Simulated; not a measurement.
# Preparing KSbO3 (R-3) as a host crystal

Before any defect goes in: KSbO3 (R-3) at rest, and how it screens a charge.

Main program and level: unnamed code; plane-wave PAW DFT, LDA; relaxation of the host's cell and atoms; PAW set soft_1, in the first sound run; inputs show where later runs differ.

Report form: the programs' logs are mostly left out.

## Step 1: Starting point

The structure is trigonal, space group R-3 (No. 148). The conventional cell has a = 5.398 Å, b = 5.398 Å, c = 18.267 Å, α = 90.00°, β = 90.00°, γ = 120.00°. Nearest to K lie 6 O at 2.59 to 2.87 Å. Nearest to Sb lie 6 O at 2.00 to 2.02 Å. Nearest to O lie 2 Sb at 2.00 to 2.02 Å and 2 K at 2.59 to 2.87 Å. Farther neighbours and most contacts between anions are not listed.

## Step 2: Host cell relaxation

Cell and atoms are relaxed together, until forces and stress fall under their thresholds.

Input file cell/input.yaml:

```yaml
crystal:
  lattice:
    - [2.698911, 1.558217, 6.0891139]
    - [-2.698911, 1.558217, 6.0891139]
    - [0.0, -3.1164339, 6.0891139]
  atoms:
    - { symbol: K, position: [0.64183221, 0.64183221, 0.64183221] }
    - { symbol: K, position: [0.35816779, 0.35816779, 0.35816779] }
    - { symbol: Sb, position: [0.16389154, 0.16389154, 0.16389154] }
    - { symbol: Sb, position: [0.83610846, 0.83610846, 0.83610846] }
    - { symbol: O, position: [0.44276345, 0.03703455, 0.8331317] }
    - { symbol: O, position: [0.55723655, 0.96296545, 0.1668683] }
    - { symbol: O, position: [0.03703455, 0.8331317, 0.44276345] }
    - { symbol: O, position: [0.96296545, 0.1668683, 0.55723655] }
    - { symbol: O, position: [0.8331317, 0.44276345, 0.03703455] }
    - { symbol: O, position: [0.1668683, 0.55723655, 0.96296545] }
basis:
  ecutwfc: 420
  xc_grid: 2
hamiltonian:
  xc: lda
  pseudopotentials: { kind: paw, paw: { folder: soft_1 }, xc_functional: pbe }
kpoints:
  mp_grid: { grid: [6, 6, 6] }
scf:
  occupations: { method: fixed }
  max_iter: 100
relax:
  f_tol: 0.005
  max_steps: 60
  cell: {}
output:
  forces: true
  stress: true
checkpoint:
  write: "../cell.run"
  compress: false
  write_wavefunctions: false
  write_every: 100000
```

Started as:

```sh
> dft run input.yaml --threads 4 --pin off --max-ram 15073MiB --backend cpu --events-out ev --progress --plain --runs-dir out
```

Wall time 27 s (4 threads of Intel Xeon Platinum 8488C (Sapphire Rapids), shared host); peak memory 0.69 GiB; 95 s of CPU time.

The steps of the relaxation:

```csv
step,energy less that of the first step (eV),largest force component (eV/Å),pressure (GPa),volume (Å³)
1,0.0000,0.0963,-2.59,153.65
2,-0.0432,0.2723,1.45,144.19
3,-0.0683,0.0343,-0.18,148.24
4,-0.0693,0.0238,-0.03,148.02
5,-0.0696,0.0218,-0.02,147.94
6,-0.0696,0.0021,0.00,147.94
7,-0.0570,0.0021,-0.14,147.94
8,-0.0579,0.0005,0.00,147.66
9*,-0.0572,0.0006,-0.01,147.66
```

Relaxation steps marked * repeat the geometry before them on a plane-wave basis chosen anew for their cell, so energy and pressure can jump there. The log counts 2 steps on a newly chosen plane-wave basis, not all of them marked here; energy and pressure can jump at such steps.

The run keeps the 6 symmetry operations that it works with, so distortions that break them were not tested.

```csv
"conventional cell, symmetrised",before,after,change
a (Å),5.398,5.361,-0.7 %
b (Å),5.398,5.361,-0.7 %
c (Å),18.267,17.800,-2.6 %
volume (Å³/atom),15.36,14.77,-3.9 %
```

The atoms that moved most (Å, as changes of fractional coordinates times the final cell):

```csv
atom,dx,dy,dz,length
O5,0.000,0.007,-0.029,0.030
O10,0.006,0.003,0.029,0.030
O9,-0.006,-0.003,-0.029,0.030
O7,0.006,-0.004,-0.029,0.030
O8,-0.006,0.004,0.029,0.030
O6,0.000,-0.007,0.029,0.030
Sb4,0.000,0.000,0.008,0.008
Sb3,0.000,0.000,-0.008,0.008
```

This step gave:

- pressure: -0.007861 GPa

The relaxation ends with a largest force component of 5.8e-4 eV/Å and a pressure of -0.01 GPa.

## Step 3: Dielectric tensors of the host

The response to a uniform electric field gives the electronic dielectric tensor.

This step: plane-wave PAW DFPT, PBEsol; dielectric tensors, Born charges and zone-centre modes of the host; PAW set soft_1.

Input file eps/input.yaml:

```yaml
crystal:
  lattice:
    - [2.6802919094, 1.5474672716, 5.9333127609]
    - [-2.6802919094, 1.5474672716, 5.9333127609]
    - [0.0, -3.0949344945, 5.9333127736]
  atoms:
    - { symbol: K, position: [0.6419789792, 0.6419789792, 0.6419789792] }
    - { symbol: K, position: [0.3580210208, 0.3580210208, 0.3580210208] }
    - { symbol: Sb, position: [0.1634398189, 0.1634398189, 0.1634398189] }
    - { symbol: Sb, position: [0.8365601811, 0.8365601811, 0.8365601811] }
    - { symbol: O, position: [0.4419544434, 0.0361186408, 0.830015944] }
    - { symbol: O, position: [0.5580455566, 0.9638813592, 0.169984056] }
    - { symbol: O, position: [0.0361186408, 0.830015944, 0.4419544434] }
    - { symbol: O, position: [0.9638813592, 0.169984056, 0.5580455566] }
    - { symbol: O, position: [0.830015944, 0.4419544434, 0.0361186408] }
    - { symbol: O, position: [0.169984056, 0.5580455566, 0.9638813592] }
basis:
  ecutwfc: 420
hamiltonian:
  xc: pbesol
  pseudopotentials: { kind: paw, paw: { folder: soft_1 }, xc_functional: pbe }
kpoints:
  mp_grid: { grid: [5, 5, 5] }
scf:
  occupations: { method: fixed }
  max_iter: 100
phonons:
  method: dfpt
  dielectric: true
  rigid_motions: translations
```

Run time: 3 min. Hardware: 4 threads; peak memory 2.3 GiB.

Electronic dielectric tensor:

```
3.48 0.00 0.00
0.00 3.48 0.00
0.00 0.00 2.84
```

Static dielectric tensor:

```
8.11 0.00 0.00
0.00 8.11 0.00
0.00 0.00 5.57
```

The principal values of the electronic dielectric tensor are 2.84, 3.48 and 3.48. The principal values of the static dielectric tensor are 5.57, 8.11 and 8.11.

## Step 4: Primitive cell on a dense mesh

A dense mesh gives the host's converged energy, against which the supercell's sampling is tested.

This step: plane-wave PAW DFT, LDA; single point of the host's primitive cell on a dense mesh; PAW set soft_1.

dense/input.yaml, as its differences from eps/input.yaml of step 3:

```diff
@@ -18,13 +18,10 @@
   ecutwfc: 420
+  xc_grid: 2
 hamiltonian:
-  xc: pbesol
+  xc: lda
   pseudopotentials: { kind: paw, paw: { folder: soft_1 }, xc_functional: pbe }
 kpoints:
-  mp_grid: { grid: [5, 5, 5] }
+  mp_grid: { grid: [6, 6, 6] }
 scf:
-  occupations: { method: fixed }
-  max_iter: 100
-phonons:
-  method: dfpt
-  dielectric: true
-  rigid_motions: translations
+  occupations: { method: fermi_dirac, width: 0.01 }
+  max_iter: 80
```

The job ended after 3.4 s (4 threads; peak memory 0.61 GiB).

## Step 5: Self-consistent run

This step: plane-wave PAW DFT, LDA; single point of the defect-free supercell, a test of its k-points; PAW set soft_1.

System of this step: KSbO3 (R-3). Symmetry: R-3, No. 148, trigonal system. Conventional cell: a = 5.361 Å, b = 5.361 Å, c = 17.800 Å, α = 90.00°, β = 90.00°, γ = 120.00°. Nearest to K lie 6 O at 2.54 to 2.79 Å. Sb has 6 O at 1.99 to 2.01 Å nearest. O has 2 Sb at 1.99 to 2.01 Å and 2 K at 2.54 to 2.79 Å nearest. Nearest to O lie 2 Sb at 1.99 to 2.01 Å and 2 K at 2.54 to 2.79 Å. Nearest to O lie 2 Sb at 1.99 to 2.01 Å and 2 K at 2.54 to 2.79 Å. Farther neighbours and most contacts between anions are not listed.

Input file pristine.sampling/input.yaml:

```yaml
crystal:
  lattice:
    - [-5.3605838187, 9.2848035323, -2.54e-08]
    - [-10.7211676375, 0.0, 0.0]
    - [-2.6802919094, 1.5474672716, 5.9333127609]
  atoms:
    - { symbol: K, position: [0.1790105104, 0.1790105104, 0.9259369376] }
    - { symbol: K, position: [0.3209894896, 0.3209894896, 0.0740630624] }
    - { symbol: Sb, position: [0.4182800906, 0.4182800906, 0.4903194567] }
    - { symbol: Sb, position: [0.0817199094, 0.0817199094, 0.5096805433] }
    - { symbol: O, position: [0.084992028, 0.2790227783, 0.3080890282] }
    - { symbol: O, position: [0.415007972, 0.2209772217, 0.6919109718] }
    - { symbol: O, position: [0.2790227783, 0.4819406796, 0.3080890282] }
    - { symbol: O, position: [0.2209772217, 0.0180593204, 0.6919109718] }
    - { symbol: O, position: [0.4819406796, 0.084992028, 0.3080890282] }
    - { symbol: O, position: [0.0180593204, 0.415007972, 0.6919109718] }
    - { symbol: K, position: [0.1790105104, 0.6790105104, 0.9259369376] }
    - { symbol: K, position: [0.3209894896, 0.8209894896, 0.0740630624] }
    - { symbol: Sb, position: [0.4182800906, 0.9182800906, 0.4903194567] }
    - { symbol: Sb, position: [0.0817199094, 0.5817199094, 0.5096805433] }
    - { symbol: O, position: [0.084992028, 0.7790227783, 0.3080890282] }
    - { symbol: O, position: [0.415007972, 0.7209772217, 0.6919109718] }
    - { symbol: O, position: [0.2790227783, 0.9819406796, 0.3080890282] }
    - { symbol: O, position: [0.2209772217, 0.5180593204, 0.6919109718] }
    - { symbol: O, position: [0.4819406796, 0.584992028, 0.3080890282] }
    - { symbol: O, position: [0.0180593204, 0.915007972, 0.6919109718] }
    - { symbol: K, position: [0.6790105104, 0.1790105104, 0.9259369376] }
    - { symbol: K, position: [0.8209894896, 0.3209894896, 0.0740630624] }
    - { symbol: Sb, position: [0.9182800906, 0.4182800906, 0.4903194567] }
    - { symbol: Sb, position: [0.5817199094, 0.0817199094, 0.5096805433] }
    - { symbol: O, position: [0.584992028, 0.2790227783, 0.3080890282] }
    - { symbol: O, position: [0.915007972, 0.2209772217, 0.6919109718] }
    - { symbol: O, position: [0.7790227783, 0.4819406796, 0.3080890282] }
    - { symbol: O, position: [0.7209772217, 0.0180593204, 0.6919109718] }
    - { symbol: O, position: [0.9819406796, 0.084992028, 0.3080890282] }
    - { symbol: O, position: [0.5180593204, 0.415007972, 0.6919109718] }
    - { symbol: K, position: [0.6790105104, 0.6790105104, 0.9259369376] }
    - { symbol: K, position: [0.8209894896, 0.8209894896, 0.0740630624] }
    - { symbol: Sb, position: [0.9182800906, 0.9182800906, 0.4903194567] }
    - { symbol: Sb, position: [0.5817199094, 0.5817199094, 0.5096805433] }
    - { symbol: O, position: [0.584992028, 0.7790227783, 0.3080890282] }
    - { symbol: O, position: [0.915007972, 0.7209772217, 0.6919109718] }
    - { symbol: O, position: [0.7790227783, 0.9819406796, 0.3080890282] }
    - { symbol: O, position: [0.7209772217, 0.5180593204, 0.6919109718] }
    - { symbol: O, position: [0.9819406796, 0.584992028, 0.3080890282] }
    - { symbol: O, position: [0.5180593204, 0.915007972, 0.6919109718] }
basis:
  ecutwfc: 420
  xc_grid: 2
hamiltonian:
  xc: lda
  pseudopotentials: { kind: paw, paw: { folder: soft_1 }, xc_functional: pbe }
kpoints:
  mp_grid: { grid: [1, 1, 1], shift: [0.25, 0.25, 0.25] }
scf:
  occupations: { method: fermi_dirac, width: 0.01 }
  max_iter: 80
```

Elapsed: 3.5 s, on 4 threads; peak memory 0.97 GiB.

This step gave:

| Quantity | Value |
| --- | --- |
| energy over dense mesh | 0.001764 eV/atom |

## Step 6: Defect free supercell relaxed from its symmetric sites

This cell, the one that will hold the defects, is built from the relaxed host. Its coarser k-points can move the atoms a little, so it is relaxed from the symmetric sites, as the reference for the test of stability.

This step: plane-wave PAW DFT, LDA; relaxation of the defect-free supercell from its symmetric sites; PAW set soft_1.

pristine.symmetric/input.yaml, as its differences from pristine.sampling/input.yaml of step 5:

```diff
@@ -57 +57,12 @@
   max_iter: 80
+output:
+  forces: true
+relax:
+  f_tol: 0.01
+  max_steps: 60
+  escape_saddle: false
+checkpoint:
+  write: "../pristine.symmetric.run"
+  compress: false
+  write_wavefunctions: false
+  write_every: 100000
```

Elapsed: 5 s, on 4 threads; peak memory 0.99 GiB; 17 s of CPU time.

No atom moved by 0.005 Å in the relaxation.

## Step 7: Defect free supercell relaxed from displaced atoms

This step: plane-wave PAW DFT, LDA; relaxation of the defect-free supercell from random displacements, a test of the host's stability; PAW set soft_1.

pristine.rattled/input.yaml, as its differences from pristine.symmetric/input.yaml of step 6:

```diff
@@ -61,6 +61,6 @@
   f_tol: 0.01
-  max_steps: 60
-  escape_saddle: false
+  max_steps: 120
+  random_displacement: { amplitude: 0.08, seed: 3716 }
 checkpoint:
-  write: "../pristine.symmetric.run"
+  write: "../pristine.rattled.run"
   compress: false
```

Elapsed: 23 s, on 4 threads; peak memory 0.98 GiB.

The steps of the relaxation:

```csv
step,energy less that of the first step (eV),largest force component (eV/Å)
1,0.0000,3.2903
2,-1.6750,1.7396
3,-2.2600,0.0374
4,-2.2600,0.0370
5,-2.2597,0.0255
6,-2.2608,0.0221
7,-2.2610,0.0043
8,-2.2610,0.0043
```

Relaxation step 5 was tried and not accepted.

The relaxation ends 57 meV an atom lower than the displaced start, with a largest force component of 0.0043 eV/Å.

## Step 8: Summary of results

| Item | Value |
| --- | --- |
| primitive cell vectors, lengths | 6.692, 6.692, 6.692 Å |
| electronic dielectric constant | principal values (2.84, 3.48, 3.48) |
| static dielectric constant | principal values (5.57, 8.11, 8.11) |
| gap on the k-mesh of the response run (PBEsol) | 3.13 eV |
| supercell relaxed in its symmetry less the displaced and relaxed one | 0.000 eV |
| energy an atom at one point at (¼, ¼, ¼) less that on the dense mesh | 0.002 eV |

What this shows: Step 7: The energy fell by 2.261 eV from the randomly displaced start; the atoms end within 0.005 Å of the sites as typed, once the mean shift is taken out. The displaced cell ends within 0.01 eV of the symmetric one relaxed in its symmetry, so no lower structure shows in this supercell. The k-mesh can miss the band edges, so this gap is an upper bound at this level. All at zero temperature.

[Logs are printed without paths, hosts, clocks, repeated set-up lines and the standing remarks that a program may print on its own settings, such as how far it seeks lower states.]

[Hosts, paths, dates, database ids (printed as entryN), source tags and the programs' standing remarks are cut or masked in the printed files.]

[Runs of the host that timed out are not shown.]

[For some hosts the program warned that the k-mesh of the response run may be too coarse for force constants and the static dielectric constant; such warnings are not always shown.]
